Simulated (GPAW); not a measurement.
**AlHO2 (Pmn2_1): G0W0 on several meshes in GPAW**

How does the mesh move the gap of AlHO2 (Pmn2_1)?

Program: GPAW 26.7.0. Level of theory: LDA and many-body steps on it, plane waves. Results are calculated unless marked as measured.

**1. Starting point**

It takes space group Pmn2_1 (No. 31, orthorhombic). The conventional cell has a = 2.832 Å, b = 4.224 Å, c = 4.712 Å, α = 90.00°, β = 90.00°, γ = 90.00°. Nearest to Al lie 6 O at 1.86 to 2.03 Å. H has 1 O at 1.05 Å nearest. Nearest to O lie 1 H at 1.50 Å and 3 Al at 1.86 to 1.88 Å. Nearest to O lie 1 H at 1.05 Å and 3 Al at 1.96 to 2.03 Å. Farther neighbours and most contacts between anions are not listed.

As a file:

```cif
data_structure
_symmetry_space_group_name_H-M 'P 1'
_symmetry_Int_Tables_number 1
_cell_length_a 2.8320
_cell_length_b 4.2242
_cell_length_c 4.7125
_cell_angle_alpha 90.000
_cell_angle_beta 90.000
_cell_angle_gamma 90.000
_cell_volume 56.38
loop_
_atom_site_label
_atom_site_type_symbol
_atom_site_fract_x
_atom_site_fract_y
_atom_site_fract_z
_atom_site_occupancy
Al1 Al 0.00000 0.72510 0.00000 1
Al2 Al 0.50000 0.27490 0.50000 1
H3 H 0.00000 0.80020 0.48340 1
H4 H 0.50000 0.19980 0.98340 1
O5 O 0.00000 0.50130 0.65600 1
O6 O 0.50000 0.49870 0.15600 1
O7 O 0.00000 0.00080 0.35300 1
O8 O 0.50000 0.99920 0.85300 1
```

The cell and positions come from the Crystallography Open Database and are kept as given unless a step says otherwise.

**2. Empty states on the mesh, 4×2×2 mesh, 199 bands**

This step: GPAW 26.7.0; DFT, LDA, plane waves, PAW.

The sums over transitions need many empty states on a uniform mesh; this step solves for them.

File run.py:

```python
import json
import numpy as np
from gpaw.mpi import world
from gpaw import GPAW

calc = GPAW('gs.gpw').fixed_density(kpts={'size': (4, 2, 2), 'gamma': True},
    parallel={'domain': 1, 'band': 1},
    txt='nscf.txt')
calc.diagonalize_full_hamiltonian(nbands=199)
calc.write('full.gpw', mode='all')
res = {}
kpts = calc.get_ibz_k_points()
res['kpts'] = kpts
res['eigenvalues'] = [calc.get_eigenvalues(kpt=k) for k in range(len(kpts))]
res['n_electrons'] = calc.get_number_of_electrons()

if world.rank == 0:
    with open('result.json', 'w') as f:
        json.dump(res, f, default=lambda x: x.tolist())
```

Command:

```
> mpirun -n 4 gpaw python run.py
```

Numbers of over 12 decimals in the logs are rounded to 6 here.

The log of the run:

```text
Diagonalizing LCAO Hamiltonian
Converting LCAO to pw mode
convergence criteria:
- Maximum integral of absolute [eigenst]ate change: 4e-08 eV^2 / valence electron
maximum number of iterations: 100

SCF iterations
|iter     |     time |      energy | eigst |  dens |
|iter:   1|  |             | +0.75 |       |
|iter:   2|  |             | -0.10 |       |
|iter:   3|  |             | -0.55 |       |
[...]
|iter:  36|  |             | -7.18 |       |
|iter:  37|  |             | -7.26 |       |
|iter:  38|  |             | -7.40c|       |
SCF steps: 38
  __  _  _
 | _ |_)|_||  |
 |__||  | ||/\| - 26.7.0

Input parameters:
  mode=PW(ecut=600.0),
  convergence={'density': 1e-06, 'bands': -3},
  gpts=array([16, 24, 27]),
  kpts=MonkhorstPack(size=(4, 2, 2), gamma=True),
  maxiter=100,
  nbands=26,
  occupations=Occupations(name='fermi-dirac', width=0.001, fixmagmom=False),
  parallel={'domain': 1, 'band': 1},
  xc=XC(name='LDA')
Matrix size: 1894x1894
# Writing to full.gpw (mode='all')
  [... matrices ...]

timing:  # [seconds]
  Total: 21.173  # ━━━━━━━━━━━━━━━━━━━━━━━━━━━━━━━━━━━━━━━━━━━━━━━━━━━━━━━━━━
```

It took 31 s on 4 MPI ranks of Arm Neoverse V1, shared host; peak memory 2 GiB.

Numbers from this step:

| Quantity | Value |
| --- | --- |
| gap | 5.972 eV |
| k of the valence top | 0, 0, 0 |
| k of the conduction bottom | 0, 0, 0 |
| least direct gap | 5.972 eV |
| k points computed | 12 |
| lowest point of the top converged band, above the valence top | 116.4862 eV |

On this mesh the gap is 5.972 eV.

**3. 4×2×2**

G0W0 replaces the xc potential by the self-energy, built once from these orbitals. Only a window of levels is corrected, while the sums run over the empty bands that the input names.

This step: G0W0 on LDA, plane waves, PAW.

File run.py:

```python
import json
import numpy as np
from gpaw.mpi import world
from gpaw.response.g0w0 import G0W0

gw = G0W0('full.gpw',
    filename='gw',
    kpts=[0],
    bands=(14, 18),
    ecut=78,
    nbands=88,
    integrate_gamma='WS',
    ppa=True)
gw.calculate()
res = {mode: {k: v for k, v in r.items() if k != 'sigma_eskwn'}
       for mode, r in gw.all_results.items()}

if world.rank == 0:
    with open('result.json', 'w') as f:
        json.dump(res, f, default=lambda x: x.tolist())
```

Command:

```
> mpirun -n 4 gpaw python run.py
```

The log of the run:

```text
Using integrator: PointIntegrator
FrequencyGridDescriptor(from 0.000+0.000j to 0.000+27.211j eV, 2 points)
Nonperiodic BCs:  [False False False]
Using integrator: PointIntegrator
FrequencyGridDescriptor(from 0.000+0.000j to 0.000+27.211j eV, 2 points)
Nonperiodic BCs:  [False False False]
  ___  _ _ _
 |   || | | |
 | | || | | |
 |__ ||_____|
 |___|

BZ k-points: Symmetries present (total): 2

  [... matrices ...]
16 k-points: 4 x 2 x 2 Monkhorst-Pack grid + [1/8,1/4,1/4]
12 k-points in the irreducible part of the Brillouin zone
       k-points in crystal coordinates                weights
   0:     0.00000000    0.00000000    0.00000000          1/16
   1:     0.00000000    0.00000000    0.50000000          1/16
   2:     0.00000000    0.50000000    0.00000000          1/16
   3:     0.00000000    0.50000000    0.50000000          1/16
   4:     0.25000000    0.00000000    0.00000000          2/16
   5:     0.25000000    0.00000000    0.50000000          2/16
   6:     0.25000000    0.50000000    0.00000000          2/16
   7:     0.25000000    0.50000000    0.50000000          2/16
   8:     0.50000000    0.00000000    0.00000000          1/16
   9:     0.50000000    0.00000000    0.50000000          1/16
          ...
  11:     0.50000000    0.50000000    0.50000000          1/16

Distributing spins, k-points and bands (1 x 1 x 4) over 4 processes
Number of blocks: 1

Quasi particle states:
k-points (IBZ indices): [0]
Band range: (14, 18)
  [... matrices ...]
Computational parameters:
Plane wave cut-off: 78 eV
Number of bands: 88
Coulomb cutoff: None
Broadening: 0.1 eV

fxc modes: GW
Kernel: RPA
Using Godby-Needs plasmon-pole approximation:
  Fitting energy: i*E0, E0 = 1.000 Hartree
Summing all q:

Calculating screened Coulomb potential
No Coulomb truncation
FrequencyGridDescriptor(from 0.000+0.000j to 0.000+27.211j eV, 2 points)
Removing empty qpoint cache files...

Calculating chi0 body with:
    Ground state adapter containing:
    Number of spins: 1
    Number of kpoints: 16
    Number of irreducible kpoints: 12
    Number of completely occupied states: 16
    Number of partially occupied states: 16
    Occupied states memory: 2.53125 M / cpu

    Linear response parametrization:
    q_c: [0.0, 0.0, 0.0]
    Number of frequency points: 2
    Planewave cutoff: 78.0
    Number of bands: 88
    Number of planewaves: 77
    Broadening (eta): 1e-06
    comm.size: 4
    kncomm.size: 4
    blockcomm.size: 1

    Memory estimate of potentially large arrays:
        chi0_wGG: 0.180939 M / cpu
Integrating chi0 body.

Symmetries of q_c:
    Direct symmetries (Uq -> q): 2
    Indirect symmetries (TUq -> q): 2
In total 4 allowed symmetries.

  [... matrices ...]
12 groups of equivalent kpoints. 25.0% reduction.

Integral kind: response function
Integrating chi0 head and wings.

Symmetries of q_c:
    Direct symmetries (Uq -> q): 2
    Indirect symmetries (TUq -> q): 2
In total 4 allowed symmetries.

  [... matrices ...]
12 groups of equivalent kpoints. 25.0% reduction.

Integral kind: response function wings

Calculating chi0 body with:
    Ground state adapter containing:
    Number of spins: 1
    Number of kpoints: 16
    Number of irreducible kpoints: 12
    Number of completely occupied states: 16
    Number of partially occupied states: 16
    Occupied states memory: 2.53125 M / cpu

    Linear response parametrization:
[... the further q-points ...]

Results:
f:      Occupation numbers
eps:     KS-eigenvalues [eV]
vxc:     KS vxc [eV]
exx:     Exact exchange [eV]
sigma:   Self-energies [eV]
dsigma:  Self-energy derivatives
Z:       Renormalization factors
qp:      QP-energies [eV]

k-point 0 (0): (0.000, 0.000, 0.000)                GW
band       f     eps     vxc     exx   sigma  dsigma       Z      qp
                                                                   GW
  14   1.000   4.872 -21.768 -26.974   4.381  -0.221   0.819   4.196
  15   1.000   5.078 -21.574 -26.873   4.434  -0.223   0.818   4.371
  16   0.000  11.051 -16.830 -11.248  -3.589  -0.166   0.857  12.760
  17   0.000  14.001 -11.887  -5.901  -3.851  -0.152   0.868  15.853
```

Wall time 14 s (4 MPI ranks); peak memory 1.1 GiB; 57 s of CPU time.

This step gave:

```
G0W0 gap on the points computed              : 8.389 eV
least direct G0W0 gap on the computed points : 8.389 eV
Z at the valence top                         : 0.8180
Z at the conduction bottom                   : 0.8573
starting gap on the mesh                     : 5.972 eV
k of the valence top                         : 0, 0, 0
k of the conduction bottom                   : 0, 0, 0
```

The gap on the mesh goes from 5.97 eV to 8.39 eV, a correction of +2.42 eV.

**4. Empty states on the mesh, 2×2×2 mesh, 98 bands**

This step: DFT, LDA, plane waves, PAW.

File run.py:

```python
import json
import numpy as np
from gpaw.mpi import world
from gpaw import GPAW

calc = GPAW('gs.gpw').fixed_density(kpts={'size': (2, 2, 2), 'gamma': True},
    nbands=114,
    convergence={'bands': 98},
    txt='nscf.txt')
calc.write('full.gpw', mode='all')
res = {}
kpts = calc.get_ibz_k_points()
res['kpts'] = kpts
res['eigenvalues'] = [calc.get_eigenvalues(kpt=k) for k in range(len(kpts))]
res['n_electrons'] = calc.get_number_of_electrons()

if world.rank == 0:
    with open('result.json', 'w') as f:
        json.dump(res, f, default=lambda x: x.tolist())
```

Command:

```
> mpirun -n 4 gpaw python run.py
```

The log of the run:

```text
Diagonalizing LCAO Hamiltonian
Converting LCAO to pw mode
convergence criteria:
- Maximum integral of absolute [eigenst]ate change: 4e-08 eV^2 / valence electron
maximum number of iterations: 100

SCF iterations
|iter     |     time |      energy | eigst |  dens |
|iter:   1|  |             | +4.02 |       |
|iter:   2|  |             | +2.83 |       |
|iter:   3|  |             | +1.70 |       |
[...]
|iter:  13|  |             | -6.85 |       |
|iter:  14|  |             | -7.22 |       |
|iter:  15|  |             | -7.66c|       |
SCF steps: 15
  __  _  _
 | _ |_)|_||  |
 |__||  | ||/\| - 26.7.0

Input parameters:
  mode=PW(ecut=600.0),
  convergence={'bands': 98},
  gpts=array([16, 24, 27]),
  kpts=MonkhorstPack(size=(2, 2, 2), gamma=True),
  maxiter=100,
  nbands=114,
  occupations=Occupations(name='fermi-dirac', width=0.001, fixmagmom=False),
  parallel={},
  xc=XC(name='LDA')
# Writing to full.gpw (mode='all')
  [... matrices ...]

timing:  # [seconds]
  Total: 0.040  # ━━━━━━━━━━━━━━━━━━━━━━━━━━━━━━━━━━━━━━━━━━━━━━━━━━━━━━━━━━━
```

The job ended after 14 s (4 MPI ranks; peak memory 0.75 GiB; 57 s of CPU time).

Numbers from this step:

```yaml
gap: 5.972 eV
k_of_the_valence_top: 0, 0, 0
k_of_the_conduction_bottom: 0, 0, 0
least_direct_gap: 5.972 eV
k_points_computed: 8
lowest_point_of_the_top_converged_band_above_the_valence_top: 63.1522 eV
```

On this mesh the gap is 5.972 eV.

**5. 2×2×2**

This step: G0W0 on LDA, plane waves, PAW.

File run.py:

```python
import json
import numpy as np
from gpaw.mpi import world
from gpaw.response.g0w0 import G0W0

gw = G0W0('full.gpw',
    filename='gw',
    kpts=[0],
    bands=(14, 18),
    ecut=78,
    nbands=88,
    integrate_gamma='WS',
    ppa=True)
gw.calculate()
res = {mode: {k: v for k, v in r.items() if k != 'sigma_eskwn'}
       for mode, r in gw.all_results.items()}

if world.rank == 0:
    with open('result.json', 'w') as f:
        json.dump(res, f, default=lambda x: x.tolist())
```

Command:

```
> mpirun -n 4 gpaw python run.py
```

The log of the run:

```text
Using integrator: PointIntegrator
FrequencyGridDescriptor(from 0.000+0.000j to 0.000+27.211j eV, 2 points)
Nonperiodic BCs:  [False False False]
Using integrator: PointIntegrator
FrequencyGridDescriptor(from 0.000+0.000j to 0.000+27.211j eV, 2 points)
Nonperiodic BCs:  [False False False]
  ___  _ _ _
 |   || | | |
 | | || | | |
 |__ ||_____|
 |___|

BZ k-points: Symmetries present (total): 2

  [... matrices ...]
8 k-points: 2 x 2 x 2 Monkhorst-Pack grid + [1/4,1/4,1/4]
8 k-points in the irreducible part of the Brillouin zone
       k-points in crystal coordinates                weights
   0:     0.00000000    0.00000000    0.00000000          1/8
   1:     0.00000000    0.00000000    0.50000000          1/8
   2:     0.00000000    0.50000000    0.00000000          1/8
[...]
6:     0.50000000    0.50000000    0.00000000          1/8
   7:     0.50000000    0.50000000    0.50000000          1/8

Distributing spins, k-points and bands (1 x 1 x 4) over 4 processes
Number of blocks: 1

Quasi particle states:
k-points (IBZ indices): [0]
Band range: (14, 18)
  [... matrices ...]
Computational parameters:
Plane wave cut-off: 78 eV
Number of bands: 88
Coulomb cutoff: None
Broadening: 0.1 eV

fxc modes: GW
Kernel: RPA
Using Godby-Needs plasmon-pole approximation:
  Fitting energy: i*E0, E0 = 1.000 Hartree
Summing all q:

Calculating screened Coulomb potential
No Coulomb truncation
FrequencyGridDescriptor(from 0.000+0.000j to 0.000+27.211j eV, 2 points)
Removing empty qpoint cache files...

Calculating chi0 body with:
    Ground state adapter containing:
    Number of spins: 1
    Number of kpoints: 8
    Number of irreducible kpoints: 8
    Number of completely occupied states: 16
    Number of partially occupied states: 16
    Occupied states memory: 2.53125 M / cpu

    Linear response parametrization:
    q_c: [0.0, 0.0, 0.0]
    Number of frequency points: 2
    Planewave cutoff: 78.0
    Number of bands: 88
    Number of planewaves: 77
    Broadening (eta): 1e-06
    comm.size: 4
    kncomm.size: 4
    blockcomm.size: 1

    Memory estimate of potentially large arrays:
        chi0_wGG: 0.180939 M / cpu
Integrating chi0 body.

Symmetries of q_c:
    Direct symmetries (Uq -> q): 2
    Indirect symmetries (TUq -> q): 2
In total 4 allowed symmetries.

  [... matrices ...]
8 groups of equivalent kpoints. 0.0% reduction.

Integral kind: response function
Integrating chi0 head and wings.

Symmetries of q_c:
    Direct symmetries (Uq -> q): 2
    Indirect symmetries (TUq -> q): 2
In total 4 allowed symmetries.

  [... matrices ...]
8 groups of equivalent kpoints. 0.0% reduction.

Integral kind: response function wings

Calculating chi0 body with:
    Ground state adapter containing:
    Number of spins: 1
    Number of kpoints: 8
    Number of irreducible kpoints: 8
    Number of completely occupied states: 16
    Number of partially occupied states: 16
    Occupied states memory: 2.53125 M / cpu

    Linear response parametrization:
    q_c: [0.0, 0.0, 0.5]
[... the further q-points ...]

Results:
f:      Occupation numbers
eps:     KS-eigenvalues [eV]
vxc:     KS vxc [eV]
exx:     Exact exchange [eV]
sigma:   Self-energies [eV]
dsigma:  Self-energy derivatives
Z:       Renormalization factors
qp:      QP-energies [eV]

k-point 0 (0): (0.000, 0.000, 0.000)                GW
band       f     eps     vxc     exx   sigma  dsigma       Z      qp
                                                                   GW
  14   1.000   4.872 -21.768 -26.945   4.410  -0.222   0.818   4.245
  15   1.000   5.078 -21.574 -26.845   4.471  -0.225   0.817   4.425
  16   0.000  11.051 -16.830 -11.097  -3.743  -0.171   0.854  12.751
  17   0.000  14.001 -11.887  -5.629  -4.059  -0.158   0.863  15.900
```

Run time: 8.2 s. Hardware: 4 MPI ranks; peak memory 0.97 GiB.

Numbers from this step:

```
G0W0 gap on the points computed              : 8.326 eV
least direct G0W0 gap on the computed points : 8.326 eV
Z at the valence top                         : 0.8166
Z at the conduction bottom                   : 0.8542
starting gap on the mesh                     : 5.972 eV
k of the valence top                         : 0, 0, 0
k of the conduction bottom                   : 0, 0, 0
```

Against G0W0 in GPAW (4×2×2 mesh, 88 bands, screening to 78 eV, Godby-Needs plasmon pole), the gap moves by −0.063 eV.

**6. The runs together**

Times are wall times on 4 MPI ranks of Arm Neoverse V1, shared host, good to a factor of about two.

```tsv
run	mesh	bands	screening cutoff (eV)	DFT gap (eV)	gap on the mesh (eV)	direct (eV)	time
4×2×2	4×2×2	88	78	5.972	8.389	8.389	14 s
2×2×2	2×2×2	88	78	5.972	8.326	8.326	8.2 s
```

**7. Outcome**

```
4×2×2        : 8.389 eV
2×2×2        : 8.326 eV
known limits : not at the basis limit; coarse k mesh
```

2×2×2: −0.063 eV against 4×2×2. Bands and cutoff are finite, so the gap is not at the basis limit. The miss can reach some tenths of an eV and take either sign; the mesh is an error of its own. These stock PAW sets were not made for GW. In the G0W0 runs levels were corrected at 1 k point alone, so a gap called «on the mesh» is the least over those, and an edge elsewhere would be missed. The 4×2×2 mesh is coarse for this cell, which bears on the long-range parts of exchange and screening. Mesh or cutoff lie under what a gap needs, so these runs test behaviour and cost; their gaps are not to be quoted.

[Paths, hosts, dates, memory and timing lines, banners, echoed tables and standing remarks are left out of the program output.]

[Logs are printed without paths, hosts, clocks, repeated set-up lines and the standing remarks that a program may print on its own settings, such as how far it seeks lower states.]

[Runs of the session that timed out or met a known fault of the program may be left out.]

[Hosts, paths, dates, database ids (printed as entryN), source tags and the programs' standing remarks are cut or masked in the printed files.]
